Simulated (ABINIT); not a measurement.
CsCaBr3 (Pm-3m), treated twice.

```
Cs Ca Br
1.0
     5.70867    0.00000    0.00000
     0.00000    5.70867    0.00000
     0.00000    0.00000    5.70867
Cs Ca Br
1 1 3
Cartesian
  0.0000 0.0000 0.0000
  2.8543 2.8543 2.8543
  2.8543 0.0000 2.8543
  0.0000 2.8543 2.8543
  2.8543 2.8543 0.0000
```

The cell and positions are those that the Materials Project relaxed with its own functionals (PBE, PBE+U or r2SCAN), kept fixed. Spin-orbit coupling is left out unless a run names it.

The first (ABINIT, G0W0 on LDA, norm-conserving files, 2×2×2 mesh, 246 bands, screening to 130.6 eV, Godby-Needs plasmon pole) moved the gap on the mesh from 4.08 eV to 6.32 eV.

**Question.** What gap does the second give (ABINIT, evGW0 on LDA, norm-conserving files, 2×2×2 mesh, 246 bands, screening to 130.6 eV, Godby-Needs plasmon pole, carried to self-consistency)?

6.64 eV, that is +0.32 eV from the first. Updating the levels in G widens the gap a little.

The 2×2×2 mesh is coarse for this cell, which bears on the long-range parts of exchange and screening.

This is the ideal cubic cell; many perovskites, halides above all, are cubic only on average, and local tilts or off-centring can widen the gap.

Wall times in the study that this comes from, which may hold more runs than are used here (ABINIT, LDA, CsCaBr3, 5 atoms, cutoff 30 Ha), all on 4 MPI ranks of Arm Neoverse V1, shared host:

| run | k-mesh | bands | screening cutoff | frequencies | runs | wall time |
| --- | --- | --- | --- | --- | --- | --- |
| SCF | 4×4×4 | – | – | – | 1 | 46 s |
| states at fixed density | 2×2×2 | 270 | – | – | 1 | 3.4 min |
| screening | 2×2×2 | 246 | 4.8 Ha | plasmon pole | 1 | 83 s |
| G0W0 self-energy | 2×2×2 | 246 | 4.8 Ha | plasmon pole | 1 | 63 s |
| evGW0 self-energy, one cycle | 2×2×2 | 246 | 4.8 Ha | plasmon pole | 3 | 8 min each |

Each time is that of one step. Some steps read the files of earlier runs, which need not all be listed here.

[Paths, hosts, dates, memory and timing lines, banners, echoed tables and standing remarks are left out of the program output.]

[Logs are printed without paths, hosts, clocks, repeated set-up lines and the standing remarks that a program may print on its own settings, such as how far it seeks lower states.]

[Runs of the session that timed out or met a known fault of the program may be left out.]

[Hosts, paths, dates, database ids (printed as entryN), source tags and the programs' standing remarks are cut or masked in the printed files.]

[G0W0 gaps are taken among the corrected bands and points alone; a level outside them can change the order at an edge.]

[Where the unnamed code stands beside ABINIT at settings called matched, ABINIT's density can come from a denser mesh and the files from another edition; pairs whose starting gaps differed by over 0.03 eV were left out, so agreement reads better than it is.]
